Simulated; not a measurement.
# The substitutional impurity Te_N in GaN (P6_3mc) at charge −1, part 2 of 2

How does the lattice of GaN (P6_3mc) respond to Te_N at charge −1, and which states lie at the filling edge? The model is a cell of 72 host atoms with 1 N taken out and 1 Te put in.

Plane-wave PAW DFT, r2SCAN; relaxation and single points of a defect supercell at fixed charge in a uniform background.

So far: The structure; Relaxing the atoms, r2SCAN.

### 3. Single point on the relaxed structure

Level of this step: plane-wave PAW DFT, r2SCAN; single point of a charged defect supercell on the structure relaxed with r2SCAN; PAW set soft_1.

Defect states can disperse in a cell of this size, so the energy is taken again at a 2×2×2 shifted mesh, on the relaxed structure. This run also reports how far each state near the gap is spread.

The sampling is now a 2×2×2 shifted mesh.

File qm1.point/input.yaml:

```yaml
crystal:
  checkpoint: "../qm1.relax.run"
  host: checkpoint
total_charge: -1
basis:
  ecutwfc: 500
  xc_grid: 2
hamiltonian:
  xc: r2scan
  pseudopotentials: { kind: paw, paw: { folder: soft_1 } }
kpoints:
  mp_grid: { grid: [2, 2, 2], shift: [0.5, 0.5, 0.5] }
scf:
  occupations: { method: fermi_dirac, width: 0.01 }
  max_iter: 60
output:
  forces: true
  eigenvalues: true
  charged_corrections:
    epsilon: [5.83, 5.83, 6.02]
    static_epsilon: [10.1, 10.1, 11.19]
    defect_position: [0.555556, 0.444444, 0.437947]
  eigenstates: { localisation: true }
  populations: true
  band_densities: [{ bands: [v1, v1] }, { bands: [c1, c1] }]
  write_density: true
  write_potential: true
  volumetric_format: npy
checkpoint:
  read: "../qm1.relax.run"
  write: "../qm1.point.run"
  compress: false
  write_wavefunctions: false
  write_every: 100000
```

On the command line:

```
dft run input.yaml --threads 4 --pin off --max-ram 15073MiB --backend cpu --events-out ev --progress --plain --runs-dir out
```

Numbers of over 12 decimals in the logs are rounded to 6 here.

The log of the run:

```text
[...]
crystal.checkpoint: the structure is that of <dir>, a `relax` run, at its step 15: its result, under r2scan at a charge of -1 e; 72 atoms read, 0 with a starting moment; crystal.structure_sha256 for this input is
[...]
Crystal: 72 atoms, lattice volume = 818.845 Å³
Basis set: ecut = 500 eV, 20899 PW (Γ), exchange–correlation on 144×144×160 points (8 copies of the dense FFT grid, shifted against one another)
Bands: 402, of which v1, the nominal top of the filled ones, is band 330 counted from 1 (329 counted from 0)
Symmetry: 1 space group operations
[...]
k-points: 4 of 8 (time reversal used)
[...]
Stability of the state it starts from, as read at its close in the unpolarized treatment: not read negative (Ritz values of 1 − χ₀K, real part plus size of imaginary part, from 1.1 to 1.5, by its mixing steps under no symmetry)
[...]
SCF iter   8: F=-156939.526698 eV  HF=-156939.526698 eV  |F-HF|=2.79e-9  |Δ(HF+E_count)|=   6.98e-9  Δρ=1.84e-6  dr2=1.76e-8  dr2_τ=1.28e-9  ethr=1.52e-11  ⟨swp⟩=10.0  Hψ=12193  notcnv=0
SCF 1 converged in 8 iterations: F = -156939.526698 eV  dr2 = 1.76e-8
[...]
SCF converged after 8 iterations
Free energy (F): -156939.526698 eV
[...]
Internal energy: -156939.526698 eV  (E = F + TS)
E sigma→0 (E₀):  -156939.526698 eV
Fermi energy:    13.050649 eV
[...]
--- Forces (eV/Å), atoms counted from 1 ---
  atom   1  Ga    -0.01797903    -0.00367162    -0.01465970
  atom   2  Ga    -0.01279100    -0.06955255     0.03218569
  atom   3  N      0.03896830    -0.04946310     0.00487128
  [... 7 atoms left out ...]
  atom  11  N     -0.03958615     0.19263660     0.19748994
  [... 14 atoms left out ...]
  atom  26  Ga     0.00440825    -0.01032751     0.01061221
  atom  27  N      0.01814419    -0.00425255     0.01441408
  [... 5 atoms left out ...]
  atom  33  Ga    -0.01162128    -0.00658295    -0.02287002
  atom  34  Ga     0.30028202    -0.14820479    -0.03622237
  atom  35  Te    -0.07123990     0.03363461    -0.00788251
  [... 1 atom left out ...]
  atom  37  Ga     0.03727467    -0.00119248     0.02922171
  [... 20 atoms left out ...]
  atom  58  Ga     0.01951951     0.00725188     0.01688651
  [... 8 atoms left out ...]
  atom  67  N      0.03899990    -0.00159366    -0.01294950
  [... 5 atoms left out ...]
  max |Σ_I F_I| component: 4.49e-4 eV/Å
[...]
F Makov-Payne    = n/a  (the rows are of the electrons' constant alone; dft place-levels tells what screens the charge)
[...]
--- Band table (eV) ---
[...]
[... further k-points left out ...]
--- Löwdin populations: 72 sites ---
  site symbol       q [e]
     0     Ga     12.1528
     1     Ga     12.1646
     2      N      5.8319
  [... 7 atoms left out ...]
    10      N      5.8527
  [... 14 atoms left out ...]
    25     Ga     12.3810
    26      N      5.8183
  [... 5 atoms left out ...]
    32     Ga     12.3582
    33     Ga     12.6612
    34     Te     15.6068
  [... 1 atom left out ...]
    36     Ga     12.1902
  [... 20 atoms left out ...]
    57     Ga     12.3814
  [... 8 atoms left out ...]
    66      N      5.8319
  [... 5 atoms left out ...]
  spilling = 0.001836 (of n_electrons = 660.000000)
--- Band densities, each state counted as filled ---
  window                                       electrons  max residual (eV)  cut levels
  bands: [v1, v1]                               2.000000             2.0e-9           0
  bands: [c1, c1]                               2.000000             1.5e-4           0
```

Elapsed: 3.2 min, on 4 threads of Arm Neoverse V2, shared host; peak memory 7.3 GiB; 13 min of CPU time.

Under r2SCAN at a 2×2×2 shifted mesh the largest force component on this structure is 0.30 eV/Å, so it isn't at rest in these settings.

From eigenstates.tsv, first k-point; energies on the run's zero. The participation number counts the atoms that a state is spread over, of 72; bands count from 0.

```tsv
spin	band	energy (eV)	occupation	participation	largest share on	share
both	324	9.387	2.00	42.3	N20	0.04
both	325	9.439	2.00	45.0	N23	0.04
both	326	9.713	2.00	15.6	Te35	0.19
both	327	9.812	2.00	19.8	Te35	0.16
both	328	10.327	2.00	8.8	Te35	0.24
both	329	12.732	2.00	11.1	Ga34	0.23
both	330	13.863	0.00	67.1	N24	0.02
both	331	14.385	0.00	49.1	Ga26	0.05
both	332	14.543	0.00	62.7	Ga26	0.03
both	333	14.681	0.00	60.5	Ga26	0.04
both	334	14.747	0.00	62.5	N67	0.03
```

Under r2SCAN at the first k-point of a 2×2×2 shifted mesh, the highest filled state is spread over 11 of 72 atoms, and the lowest empty one, 1.13 eV above it, is spread over 67 of 72 atoms.

Löwdin populations of the atoms near the centre, and their excess over far atoms of the same element, which can also hold differences between inequivalent host sites (the log counts sites from 0):

```tsv
atom	distance from the centre (Å)	electrons	excess
Te35	0.22	15.607	-
Ga26	2.31	12.381	0.212
Ga58	2.32	12.381	0.212
Ga33	2.40	12.358	0.189
Ga34	2.76	12.661	0.492
N3	3.23	5.832	0.000
N67	3.24	5.832	0.000
Ga37	3.24	12.190	0.021
```

Smooth density of the highest filled band in the ac plane at fractional y = 0.444, through the centre, with atoms of Ga and N and Te within 0.45 Å of it.

Values in Å⁻³, 13 rows by 16 columns, each cell a mean:
```
0.00 0.00 0.00 0.00 0.00 0.00 0.00 0.00 0.02 0.01 0.00 0.00 0.00 0.00 0.01 0.01
0.00 0.00 0.00 0.00 0.00 0.00 0.00 0.00 0.01 0.01 0.00 0.00 0.00 0.00 0.01 0.00
0.01 0.00 0.00 0.00 0.00 0.00 0.01 0.01 0.00 0.00 0.00 0.00 0.00 0.00 0.00 0.01
0.00 0.00 0.00 0.00 0.00 0.00 0.00 0.01 0.00 0.00 0.00 0.00 0.00 0.00 0.00 0.01
0.00 0.00 0.00 0.00 0.00 0.00 0.00 0.00 0.00 0.00 0.00 0.00 0.00 0.00 0.00 0.00
0.00 0.00 0.00 0.00 0.00 0.00 0.00 0.00 0.00 0.00 0.00 0.00 0.00 0.00 0.00 0.00
0.00 0.00 0.02 0.09 0.03 0.00 0.00 0.00 0.00 0.00 0.00 0.00 0.00 0.00 0.00 0.00
0.00 0.00 0.02 0.14 0.05 0.00 0.00 0.00 0.00 0.00 0.00 0.00 0.00 0.00 0.00 0.00
0.00 0.00 0.00 0.01 0.00 0.00 0.00 0.00 0.00 0.00 0.00 0.00 0.00 0.00 0.00 0.00
0.00 0.00 0.00 0.00 0.00 0.00 0.00 0.00 0.00 0.00 0.00 0.00 0.00 0.00 0.00 0.00
0.00 0.00 0.00 0.00 0.00 0.00 0.00 0.00 0.00 0.00 0.00 0.00 0.00 0.00 0.00 0.00
0.00 0.00 0.00 0.00 0.00 0.00 0.00 0.00 0.00 0.00 0.00 0.00 0.00 0.00 0.00 0.00
0.00 0.00 0.00 0.00 0.00 0.00 0.00 0.00 0.00 0.00 0.00 0.00 0.00 0.00 0.00 0.00
```
Columns run along a (9.5 Å), rows up along c (10.4 Å). Atoms in or near the plane, at fractional coordinates: Ga at (0.22, 0.24), N at (0.21, 0.42), Ga at (0.22, 0.75), N at (0.22, 0.94), Ga at (0.56, 0.21), Te at (0.54, 0.44), Ga at (0.56, 0.75), N at (0.56, 0.94), Ga at (0.89, 0.25), N at (0.90, 0.44), Ga at (0.89, 0.75), N at (0.89, 0.94).

Smooth density of the lowest empty band in the ac plane at fractional y = 0.444, through the centre, with atoms of Ga and N and Te within 0.45 Å of it.

Ten even steps from '0' (-1.43 × 1e-2 Å⁻³) to '9' (2.98 × 1e-2 Å⁻³), each cell a mean:
```
333347643333336984333347753
333358753333335984333347743
333334433333334443333334433
333333333333333333443333333
333333333333333344444333333
333342133333333134433333233
333343233333333234333333333
333334333333333333333333333
333333333333333333333333333
333333333333333333333333333
333333333333333333333333333
333333333333333333333333433
333347853333333333333347974
333348953333333333333348974
333345543333333333333334543
333333333333333333333333333
333333333333333333333444343
333333333333333333333442033
333333333333332133333343233
333333333333333233333334433
333333333333344444333333333
333333333333344443333333333
333333333333333333333333333
333333333333333433333333433
```
Columns run along a (9.5 Å), rows up along c (10.4 Å). Atoms in or near the plane, at fractional coordinates: Ga at (0.22, 0.24), N at (0.21, 0.42), Ga at (0.22, 0.75), N at (0.22, 0.94), Ga at (0.56, 0.21), Te at (0.54, 0.44), Ga at (0.56, 0.75), N at (0.56, 0.94), Ga at (0.89, 0.25), N at (0.90, 0.44), Ga at (0.89, 0.75), N at (0.89, 0.94).

Valence density in the ac plane at fractional y = 0.444, through the centre, with atoms of Ga and N and Te within 0.45 Å of it. It is the smooth field of the valence electrons, not physical close to the nuclei.

Ten steps, logarithmic in the rise over the least value, from '0' (0 e/Å³) to '9' (32 e/Å³), each cell a mean:
```
111134442111134542111134542
100135542100134542100134542
000123431000023431000023431
000012210000012211000012221
000025531000014531000025641
111149962111138972111138972
111137852111137862111126752
111112211111112221111112211
010000000000000000000000000
000000000000000000000000000
000000000000011110000000000
111111110001134321100112221
111134431001367742100124443
100245542001368752100124543
000134431001245531000013432
000012221000122211000012221
000013431000011110000024541
100138962000024531000138972
111137962111138972111126862
111113321111137862111112211
011000000111112321111000000
000000000000000000000000000
000000000000000000000000000
111112221111112221111112221
```
Columns run along a (9.5 Å), rows up along c (10.4 Å). Atoms in or near the plane, at fractional coordinates: Ga at (0.22, 0.24), N at (0.21, 0.42), Ga at (0.22, 0.75), N at (0.22, 0.94), Ga at (0.56, 0.21), Te at (0.54, 0.44), Ga at (0.56, 0.75), N at (0.56, 0.94), Ga at (0.89, 0.25), N at (0.90, 0.44), Ga at (0.89, 0.75), N at (0.89, 0.94).

From the caveats of place-levels on the r2SCAN run of this state at a 2×2×2 shifted mesh, each cut to its opening words:

- charge −1: it parts from the run at its places by a charge that spreads by about 1.5 Å along one vector (1.4 Å or more is wide), by its potential at epsilon [5.83, 5.83, [...]
- charge −1: a band-filling correction moves a carrier to the host's band edge, which changes its energy by -0.721 eV
- charge −1: its alignment with the host at atomic sites is doubtful: the mean over the far sites moves by +0.0930 eV from their farther parts to their nearer, more than [...]
- charge −1: the host's ions (past the first shell or, of a walk that freed a part, those that it held) aren't shown at rest: they stand up to 0.217 Å off their sites, 4.00 [...]

### 4. Results

| Item | Value |
| --- | --- |
| charge | −1 |
| total moment | none, the run has no spin polarisation |
| energy gained in the first finished relaxation of this state as set up | 15.97 eV, from the randomly displaced start |
| largest displacement from the ideal sites | 0.82 Å |
| neighbours of Te35 | Ga 2.42, Ga 2.42, Ga 2.45, Ga 2.54, N 3.09, N 3.09 Å |
| move of Te35 off its site | 0.23 Å |
| highest filled state at the first k-point | spread over 11 of 72 atoms |
| lowest empty state at the first k-point | 1.13 eV above it, spread over 67 of 72 atoms |

In words: At charge −1 the cell relaxes by 15.97 eV from its start (a figure that depends in part on that start) in its first finished relaxation; after the last one (r2SCAN) atoms stand up to 0.82 Å from the ideal sites; at the first k-point the highest filled state is spread over 11 of 72 atoms and the lowest empty one lies 1.13 eV above it. place-levels (r2SCAN) holds charge −1 at 0 μB, and puts (0/−1) at 3.63 eV (with band filling) above the valence top, with a gap of 2.35 eV. The energy fell by 15.969 eV from the randomly displaced start; against the sites as typed, Ga34 ends farthest off, by 0.82 Å, once the mean shift is taken out. Against a neutral run at the same places, place-levels reads the difference in charge as wide (1.49 Å where it is widest against the cell, wide from 1.43 Å); the carrier so read can be that of either run. Under r2SCAN at a 2×2×2 shifted mesh, the place-levels run that reads this state adds a band-filling term of -0.72 eV, which it does where it finds carriers beyond a band edge of the host. What this leaves open: r2SCAN makes the gap too small and tends to spread out bound carriers; spin–orbit coupling, which can matter with heavy atoms, is left out; force components of up to 0.30 eV/Å remain in a run at the final settings.

[Logs are printed without paths, hosts, clocks, repeated set-up lines and the standing remarks that a program may print on its own settings, such as how far it seeks lower states.]

[Hosts, paths, dates, database ids (printed as entryN), source tags and the programs' standing remarks are cut or masked in the printed files.]

[A defect's name tells the site on which it was built; relaxed atoms can leave that site.]

[For some hosts the program warned that the k-mesh of the response run may be too coarse for force constants and the static dielectric constant; such warnings are not shown here.]
